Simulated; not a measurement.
# Charge state −1 of N_O in ZrO2 (Pca2_1)

How does the lattice of ZrO2 (Pca2_1) respond to N_O at charge −1, and which states lie at the filling edge? The model is a cell of 96 host atoms with 1 O taken out and 1 N put in.

Method: plane-wave PAW DFT, PBEsol; relaxation and single points of a defect supercell at fixed charge in a uniform background.

This is a report of a sequence of runs, with most program output left out.

### 1. Starting point

The cell holds 96 atoms: 32 Zr, 63 O and 1 N. Cell: a = 10.514 Å, b = 11.386 Å, c = 10.141 Å, α = 90.0°, β = 90.0°, γ = 62.5°. It derives from ZrO2 (space group Pca2_1). Nearest the centre at fractional (0.549, 0.535, 0.554): N93 at 0.00 Å, Zr79 at 2.03 Å, Zr77 at 2.15 Å, Zr4 at 2.15 Å, O91 at 2.53 Å, O42 at 2.72 Å, O90 at 2.72 Å, O48 at 2.81 Å. The cell carries charge −1.

The host's dielectric constants go in as inputs: (5.41, 5.73, 5.43) for the electrons alone, (22.67, 29.02, 27.41) with the ions, computed on the host (DFPT, PBEsol).

The cell's shortest repeat is 10.1 Å.

### 2. Relaxing the atoms, PBEsol

Each atom starts 0.05 Å or so off its site in a random direction. Forces are taken at one point at (¼, ¼, ¼). The cell holds 1 electron more than the neutral one, with a uniform background that keeps it neutral on the whole.

qm1.relax/input.yaml

```yaml
crystal:
  lattice:
    - [5.25687232, 0.0, 0.0]
    - [5.25687232, 10.1001496, 0.0]
    - [0.0, 0.0, 5.07055471]
  atoms:
    - { symbol: Zr, position: [0.16486166, 0.86641349, 0.74732522] }
    - { symbol: Zr, position: [0.66486166, 0.36641349, 0.74732522] }
    - { symbol: Zr, position: [0.39768863, 0.13358651, 0.74732522] }
    - { symbol: Zr, position: [0.89768863, 0.63358651, 0.74732522] }
    - { symbol: Zr, position: [0.33513834, 0.63358651, 0.24732522] }
    - { symbol: Zr, position: [0.83513834, 0.13358651, 0.24732522] }
    - { symbol: Zr, position: [0.10231137, 0.36641349, 0.24732522] }
    - { symbol: Zr, position: [0.60231137, 0.86641349, 0.24732522] }
    - { symbol: O, position: [0.500915, 0.73094175, 0.50007719] }
    - { symbol: O, position: [1.000915, 0.23094175, 0.50007719] }
    - { symbol: O, position: [0.40211746, 0.96502243, 0.60859858] }
    - { symbol: O, position: [0.90211746, 0.46502243, 0.60859858] }
    - { symbol: O, position: [0.33216231, 0.53497757, 0.60859858] }
    - { symbol: O, position: [0.83216231, 0.03497757, 0.60859858] }
    - { symbol: O, position: [0.4627985, 0.26905825, 0.50007719] }
    - { symbol: O, position: [0.9627985, 0.76905825, 0.50007719] }
    - { symbol: O, position: [0.16783769, 0.96502243, 0.10859858] }
    - { symbol: O, position: [0.66783769, 0.46502243, 0.10859858] }
    - { symbol: O, position: [-0.000915, 0.76905825, 7.719e-05] }
    - { symbol: O, position: [0.499085, 0.26905825, 7.719e-05] }
    - { symbol: O, position: [0.09788254, 0.53497757, 0.10859858] }
    - { symbol: O, position: [0.59788254, 0.03497757, 0.10859858] }
    - { symbol: O, position: [0.0372015, 0.23094175, 7.719e-05] }
    - { symbol: O, position: [0.5372015, 0.73094175, 7.719e-05] }
  supercell: [2, 1, 2]
  defects: [{ substitution: { at: 92, symbol: "N" } }]
total_charge: -1
basis:
  ecutwfc: 420
  xc_grid: 2
hamiltonian:
  xc: pbesol
  pseudopotentials: { kind: paw, paw: { folder: soft_1 }, xc_functional: pbe }
kpoints:
  mp_grid: { grid: [1, 1, 1], shift: [0.25, 0.25, 0.25] }
scf:
  occupations: { method: fixed }
  max_iter: 100
output:
  forces: true
  charged_corrections:
    epsilon: [5.41, 5.73, 5.43]
    static_epsilon: [22.67, 29.02, 27.41]
relax:
  f_tol: 0.02
  max_steps: 80
  random_displacement: { amplitude: 0.05, seed: 165 }
checkpoint:
  write: "../qm1.relax.run"
  compress: false
  write_wavefunctions: true
  write_every: 100000
```

Started as:

```console
> dft run input.yaml --threads 8 --pin off --max-ram 22609MiB --backend cpu --events-out ev --progress --plain --runs-dir out
```

Run time: 97 s. Hardware: 8 threads of Arm Neoverse V2, shared host; peak memory 3.1 GiB; 12 min of CPU time.

The steps of the relaxation:

```
step  energy less that of the first step (eV)  largest force component (eV/Å)
   1                                   0.0000                          1.9750
   2                                  -1.3721                          0.9737
   3                                  -1.9633                          0.5233
   4                                  -1.9871                          0.1741
   5                                  -1.9895                          0.0389
   6                                  -1.9900                          0.0169
```

The atoms that moved most (Å, from the sites as typed, ahead of the random displacement, the mean shift of all atoms taken out):

```
atom      dx      dy      dz  length
 O91  -0.005   0.070  -0.009   0.071
 Zr4   0.028  -0.042   0.048   0.069
 O61   0.011  -0.013  -0.058   0.061
 O85   0.028   0.021   0.047   0.059
Zr77  -0.050  -0.016  -0.021   0.056
 O92   0.022  -0.046   0.002   0.051
Zr79   0.025   0.040  -0.008   0.048
 O90   0.044  -0.006  -0.002   0.045
```

The largest force component ends at 0.0169 eV/Å, within the tolerance of 0.02 eV/Å. The energy fell by 1.99 eV, counted from the randomly displaced start.

Neighbours of N93 at the end:

```
atom  distance (Å)
Zr79         2.003
Zr77         2.073
 Zr4         2.082
 O91         2.586
 O90         2.740
 O42         2.783
 O48         2.850
 O61         2.853
 O92         2.872
 O85         2.873
```

### 3. Levels and charges at this geometry

The relaxed structure is kept and the sampling changed to a 2×2×2 shifted mesh. This run also reports how far each state near the gap is spread.

The sampling is now a 2×2×2 shifted mesh.

qm1.point/input.yaml

```yaml
crystal:
  checkpoint: "../qm1.relax.run"
  host: checkpoint
total_charge: -1
basis:
  ecutwfc: 420
  xc_grid: 2
hamiltonian:
  xc: pbesol
  pseudopotentials: { kind: paw, paw: { folder: soft_1 }, xc_functional: pbe }
kpoints:
  mp_grid: { grid: [2, 2, 2], shift: [0.5, 0.5, 0.5] }
scf:
  occupations: { method: fermi_dirac, width: 0.01 }
  max_iter: 100
output:
  forces: true
  eigenvalues: true
  charged_corrections:
    epsilon: [5.41, 5.73, 5.43]
    static_epsilon: [22.67, 29.02, 27.41]
    defect_position: [0.548941, 0.534978, 0.554299]
  eigenstates: { localisation: true }
  populations: true
  band_densities: [{ bands: [v1, v1] }, { bands: [c1, c1] }]
  write_density: true
  write_potential: true
  volumetric_format: npy
  elf: true
checkpoint:
  read: "../qm1.relax.run"
  write: "../qm1.point.run"
  compress: false
  write_wavefunctions: false
  write_every: 100000
```

It took 1.8 min on 8 threads; peak memory 8.5 GiB.

Under PBEsol at a 2×2×2 shifted mesh the largest force component on this structure is 0.02 eV/Å.

States next to the filling edge at the first k-point, on the run's own zero (eigenstates.tsv). The participation number counts the atoms that a state is spread over, of 96; bands count from 0.

```
spin  band  energy (eV)  occupation  participation  largest share on  share
both   378       10.880        2.00           32.9               O69   0.09
both   379       10.936        2.00           33.8               O18   0.07
both   380       10.993        2.00           26.6               O22   0.07
both   381       11.233        2.00            5.5               N93   0.40
both   382       11.338        2.00            5.1               N93   0.42
both   383       11.859        2.00            3.4               N93   0.53
both   384       15.038        0.00           54.8               Zr6   0.05
both   385       15.068        0.00           54.6              Zr54   0.04
both   386       15.124        0.00           54.1              Zr80   0.04
both   387       15.149        0.00           55.0              Zr31   0.05
both   388       15.212        0.00           60.6              Zr27   0.03
```

Under PBEsol at the first k-point of a 2×2×2 shifted mesh, the highest filled state is spread over 3 of 96 atoms, and the lowest empty one, 3.18 eV above it, is spread over 55 of 96 atoms.

Valence electrons by atom (Löwdin), nearest atoms first, with the excess over far atoms of the same element, which can also hold differences between inequivalent host sites (the log counts sites from 0):

```
atom  distance from the centre (Å)  electrons  excess
 N93                          0.03      5.723       -
Zr79                          1.99     10.682   0.095
 Zr4                          2.08     10.655   0.067
Zr77                          2.09     10.661   0.073
 O91                          2.59      6.658  -0.009
 O42                          2.76      6.662  -0.005
 O90                          2.77      6.663  -0.004
 O48                          2.83      6.666  -0.001
```

Smooth density of the highest filled band in the bc plane at fractional x = 0.549, through the centre, with atoms of Zr and O and N within 0.45 Å of it.

Ten steps, logarithmic in the rise over the least value, from '_' (0.00 Å⁻³) to '@' (0.30 Å⁻³), each cell a mean:
```
________________________________________________________________
________________________________________________________________
________________________________________________________________
________________________________________________________________
__________....____________________________________....__________
__________________________________________________....__________
______________..______..__________........____..________________
____________________..::........::::------::____________________
____________________..::----::::--++++++==--..__________________
____________________..::::::..::++%%%%**==--..__________________
______________..________..::--++##@@%%++--..__::..______________
____________..::..______..::--++##**==::____..::......__________
__________________________..::==++==::..____......::::..________
____________________________..::------::..______......__________
________________________________..::--::..______________________
________________________________________________________________
____________________________________....________________________
________________________________________________________________
________________________________________________________________
________________________________________________________________
________________________________________________________________
________________________________________________________________
__________________________________..____________________________
__________________________________..____________________________
```
Columns run along b (11.4 Å), rows up along c (10.1 Å). Atoms in or near the plane, at fractional coordinates: Zr at (0.87, 0.37), Zr at (0.37, 0.12), O at (0.96, 0.06), O at (0.53, 0.05), O at (0.23, 0.00), Zr at (0.87, 0.87), Zr at (0.37, 0.62), O at (0.97, 0.55), N at (0.53, 0.55), O at (0.23, 0.50).

Smooth density of the lowest empty band in the bc plane at fractional x = 0.549, through the centre, with atoms of Zr and O and N within 0.45 Å of it.

Values in units of 1e-2 Å⁻³, 13 rows by 16 columns, each cell a mean:
```
0.1 0.1 0.0 0.2 0.1 0.2 0.3 0.1 0.2 0.2 0.2 0.1 0.2 0.5 0.6 0.3
0.2 0.1 0.1 0.0 0.1 0.1 0.0 0.1 0.4 0.6 0.3 0.1 0.2 0.7 0.9 1.3
0.0 0.0 0.1 0.1 0.1 0.1 0.0 0.0 0.1 0.2 0.1 0.0 0.1 0.3 0.9 0.3
0.0 0.0 0.0 0.1 0.1 0.4 0.4 0.0 0.1 0.3 0.2 0.1 0.0 0.1 0.4 0.2
0.1 0.3 0.2 0.0 0.1 0.5 0.7 0.4 0.1 0.2 0.4 0.1 0.0 0.0 0.1 0.1
0.1 0.2 0.2 0.1 0.1 0.5 0.7 0.2 0.3 0.0 0.1 0.1 0.0 0.0 0.0 0.2
0.1 0.1 0.1 0.2 0.1 0.3 0.4 0.1 0.1 0.1 0.2 0.1 0.1 0.3 0.3 0.1
0.2 0.1 0.0 0.1 0.1 0.1 0.1 0.2 0.5 0.8 0.8 0.1 0.2 0.5 0.8 0.9
0.1 0.0 0.1 0.0 0.1 0.0 0.0 0.1 0.2 0.3 0.3 0.1 0.2 0.5 0.9 0.7
0.0 0.0 0.1 0.1 0.1 0.3 0.2 0.0 0.1 0.3 0.1 0.1 0.0 0.2 0.7 0.2
0.1 0.2 0.1 0.0 0.1 1.0 0.7 0.1 0.0 0.2 0.2 0.1 0.0 0.1 0.2 0.1
0.1 0.4 0.3 0.0 0.2 0.6 0.8 0.3 0.1 0.1 0.2 0.1 0.0 0.0 0.0 0.1
0.1 0.1 0.2 0.3 0.1 0.5 0.9 0.1 0.1 0.1 0.1 0.1 0.0 0.1 0.2 0.2
```
Columns run along b (11.4 Å), rows up along c (10.1 Å). Atoms in or near the plane, at fractional coordinates: Zr at (0.87, 0.37), Zr at (0.37, 0.12), O at (0.96, 0.06), O at (0.53, 0.05), O at (0.23, 0.00), Zr at (0.87, 0.87), Zr at (0.37, 0.62), O at (0.97, 0.55), N at (0.53, 0.55), O at (0.23, 0.50).

Electrostatic potential energy in the bc plane at fractional x = 0.549, through the centre, with atoms of Zr and O and N within 0.45 Å of it. With pseudopotentials it is smooth inside the atoms' cores, unlike the true potential.

Ten even steps from '_' (-41 eV) to '@' (17 eV), each cell a mean:
```
@@@@@@@@@@%%==--++@@@@@@@@@@@@@@@@%%%%%%@@@@%%++==##%%##**##%%@@
@@@@@@@@@@@@%%%%@@@@@@@@@@@@@@@@@@%%####%%%%@@@@%%%%++::..::++%%
@@@@@@@@@@@@@@@@@@@@@@@@@@@@@@@@%%##**++##%%@@@@@@##--______--##
@@@@@@@@@@@@@@@@@@@@@@@@@@@@@@@@@@%%****##%%@@@@@@##--______==%%
@@@@@@@@@@%%####@@@@@@@@@@@@@@@@@@%%%%%%%%@@@@@@%%%%**==--==##%%
@@@@@@@@@@##--==##@@@@@@@@@@@@@@@@@@@@@@@@@@@@****%%%%%%##%%%%@@
@@@@@@@@@@%%++++%%%%##****##%%@@@@@@@@@@@@@@%%####@@@@@@@@@@@@@@
@@@@%%%%@@@@@@@@@@##--..__::**%%@@@@@@@@%%%%%%%%@@@@@@@@@@@@@@@@
@@%%%%%%%%@@@@@@%%++..______==%%@@%%@@@@%%####%%@@@@@@@@@@@@@@@@
++%%%%%%@@@@@@@@%%**..______++##==::++%%%%####%%@@@@@@@@@@@@##==
--##@@@@@@@@**++##%%++::::==##**..__::##@@%%%%%%##%%@@@@@@@@==::
**@@@@@@@@##--::==%%%%####%%@@%%==--++%%@@@@%%++==**@@@@@@@@##==
@@@@@@@@@@%%==--++@@@@@@@@@@@@@@@@%%%%%%%%@@@@**++##%%##**##%%%%
@@@@@@@@@@@@%%%%%%@@@@@@@@@@@@@@@@%%##**##%%@@@@%%%%++::..::++%%
@@@@@@@@@@@@@@@@@@@@@@@@@@@@@@@@%%##++++**%%@@@@@@##--______--##
@@@@@@@@@@@@@@@@@@@@@@@@@@@@@@@@@@##****##%%@@@@@@##--______==%%
@@@@@@@@@@@@####@@@@@@@@@@@@@@@@@@%%%%%%%%@@@@@@%%%%**==--==##%%
@@@@@@@@@@##====##@@@@@@@@@@@@@@@@@@@@@@@@@@@@****%%%%%%##%%%%@@
@@@@@@@@@@%%++++%%%%##**++##%%@@@@@@@@@@@@@@%%####@@@@@@@@@@@@@@
@@@@%%%%@@@@@@@@%%**--____::**%%@@@@@@@@%%%%%%%%@@@@@@@@@@@@@@@@
@@%%%%%%@@@@@@@@%%++________==%%%%%%@@@@%%####%%@@@@@@@@@@@@@@@@
++%%%%%%@@@@@@@@%%++..______++##==--++%%%%%%##%%@@@@@@@@@@@@**==
--##@@@@@@@@**++####++::::==##**::__--##@@%%%%####%%@@@@@@%%==::
**@@@@@@@@##--::==%%%%####%%@@%%==--++%%@@@@%%==--**@@@@@@@@**==
```
Columns run along b (11.4 Å; values clipped at the 3rd and 97th percentile), rows up along c (10.1 Å). Atoms in or near the plane, at fractional coordinates: Zr at (0.87, 0.37), Zr at (0.37, 0.12), O at (0.96, 0.06), O at (0.53, 0.05), O at (0.23, 0.00), Zr at (0.87, 0.87), Zr at (0.37, 0.62), O at (0.97, 0.55), N at (0.53, 0.55), O at (0.23, 0.50).

### 4. One more run at this charge

The first relaxation is repeated from another random start, with a change in its input.

qm1.try0/input.yaml

```yaml
crystal:
  lattice:
    - [5.25687232, 0.0, 0.0]
    - [5.25687232, 10.1001496, 0.0]
    - [0.0, 0.0, 5.07055471]
  atoms:
    - { symbol: Zr, position: [0.16486166, 0.86641349, 0.74732522] }
    - { symbol: Zr, position: [0.66486166, 0.36641349, 0.74732522] }
    - { symbol: Zr, position: [0.39768863, 0.13358651, 0.74732522] }
    - { symbol: Zr, position: [0.89768863, 0.63358651, 0.74732522] }
    - { symbol: Zr, position: [0.33513834, 0.63358651, 0.24732522] }
    - { symbol: Zr, position: [0.83513834, 0.13358651, 0.24732522] }
    - { symbol: Zr, position: [0.10231137, 0.36641349, 0.24732522] }
    - { symbol: Zr, position: [0.60231137, 0.86641349, 0.24732522] }
    - { symbol: O, position: [0.500915, 0.73094175, 0.50007719] }
    - { symbol: O, position: [1.000915, 0.23094175, 0.50007719] }
    - { symbol: O, position: [0.40211746, 0.96502243, 0.60859858] }
    - { symbol: O, position: [0.90211746, 0.46502243, 0.60859858] }
    - { symbol: O, position: [0.33216231, 0.53497757, 0.60859858] }
    - { symbol: O, position: [0.83216231, 0.03497757, 0.60859858] }
    - { symbol: O, position: [0.4627985, 0.26905825, 0.50007719] }
    - { symbol: O, position: [0.9627985, 0.76905825, 0.50007719] }
    - { symbol: O, position: [0.16783769, 0.96502243, 0.10859858] }
    - { symbol: O, position: [0.66783769, 0.46502243, 0.10859858] }
    - { symbol: O, position: [-0.000915, 0.76905825, 7.719e-05] }
    - { symbol: O, position: [0.499085, 0.26905825, 7.719e-05] }
    - { symbol: O, position: [0.09788254, 0.53497757, 0.10859858] }
    - { symbol: O, position: [0.59788254, 0.03497757, 0.10859858] }
    - { symbol: O, position: [0.0372015, 0.23094175, 7.719e-05] }
    - { symbol: O, position: [0.5372015, 0.73094175, 7.719e-05] }
  supercell: [2, 1, 2]
  defects: [{ substitution: { at: 92, symbol: "N" } }]
total_charge: -1
basis:
  ecutwfc: 420
  xc_grid: 2
hamiltonian:
  xc: pbesol
  pseudopotentials: { kind: paw, paw: { folder: soft_1 }, xc_functional: pbe }
kpoints:
  mp_grid: { grid: [1, 1, 1], shift: [0.25, 0.25, 0.25] }
scf:
  occupations: { method: fixed }
  max_iter: 100
output:
  forces: true
  charged_corrections:
    epsilon: [5.41, 5.73, 5.43]
    static_epsilon: [22.67, 29.02, 27.41]
    defect_position: [0.548941, 0.534978, 0.554299]
relax:
  f_tol: 0.02
  max_steps: 40
  random_displacement: { amplitude: 0.15, seed: 265 }
```

Elapsed: 1.7 min, on 8 threads; peak memory 2.9 GiB; 13 min of CPU time.

The change under test: another random start. Keys that steer the run, such as step limits, occupations and the start, can differ too, as the input shows.

The steps of the relaxation:

```
step  energy less that of the first step (eV)  largest force component (eV/Å)
   1                                   0.0000                          6.0001
   2                                 -12.8491                          1.7072
   3                                 -15.9485                          0.4854
   4                                 -15.9998                          0.2791
   5                                 -16.0294                          0.0575
   6                                 -16.0305                          0.0127
```

The atoms that moved most (Å, from the sites as typed, ahead of the random displacement, the mean shift of all atoms taken out):

```
atom      dx      dy      dz  length
 O91  -0.005   0.070  -0.009   0.071
 Zr4   0.028  -0.042   0.047   0.069
 O61   0.011  -0.014  -0.059   0.061
 O85   0.028   0.020   0.046   0.057
Zr77  -0.050  -0.017  -0.021   0.056
 O92   0.022  -0.046   0.002   0.051
Zr79   0.025   0.040  -0.008   0.048
 O90   0.045  -0.006  -0.003   0.045
```

With the change (another random start) the relaxation ends 0.000 eV above the first, level with it.

### 5. Results

```json
{
 "charge": "−1",
 "total moment": "none, the run has no spin polarisation",
 "energy gained in the first finished relaxation of this state as set up": "1.99 eV, from the randomly displaced start",
 "largest displacement from the ideal sites": "0.07 Å",
 "neighbours of N93": "Zr 2.00, Zr 2.07, Zr 2.08, O 2.59, O 2.74, O 2.78 Å",
 "correction by place-levels, image charge and alignment (PBEsol)": "0.07 eV",
 "move of N93 off its site": "0.03 Å",
 "highest filled state at the first k-point": "spread over 3 of 96 atoms",
 "lowest empty state at the first k-point": "3.18 eV above it, spread over 55 of 96 atoms"
}
```

In words: At charge −1 the cell relaxes by 1.99 eV from its start (a figure that depends in part on that start) in its first finished relaxation; after the last one (PBEsol) atoms stand up to 0.07 Å from the ideal sites; at the first k-point the highest filled state is spread over 3 of 96 atoms and the lowest empty one lies 3.18 eV above it. place-levels (PBEsol) holds charge −1 at 0 μB, and puts (0/−1) at 1.03 eV above the valence top, with a gap of 3.86 eV. The energy fell by 1.990 eV from the randomly displaced start; against the sites as typed, O91 ends farthest off, by 0.07 Å, once the mean shift is taken out. Against a neutral run at the same places, place-levels reads the difference in charge as narrow (1.57 Å where it is widest against the cell, wide from 1.62 Å); the carrier so read can be that of either run. With the change (another random start) the relaxation ends 0.000 eV above the first, level with it. Limits: PBEsol makes the gap too small and tends to spread out bound carriers.

[Logs are printed without paths, hosts, clocks, repeated set-up lines and the standing remarks that a program may print on its own settings, such as how far it seeks lower states.]

[Hosts, paths, dates, database ids (printed as entryN), source tags and the programs' standing remarks are cut or masked in the printed files.]

[A defect's name tells the site on which it was built; relaxed atoms can leave that site.]

[For some hosts the program warned that the k-mesh of the response run may be too coarse for force constants and the static dielectric constant; such warnings are not shown here.]
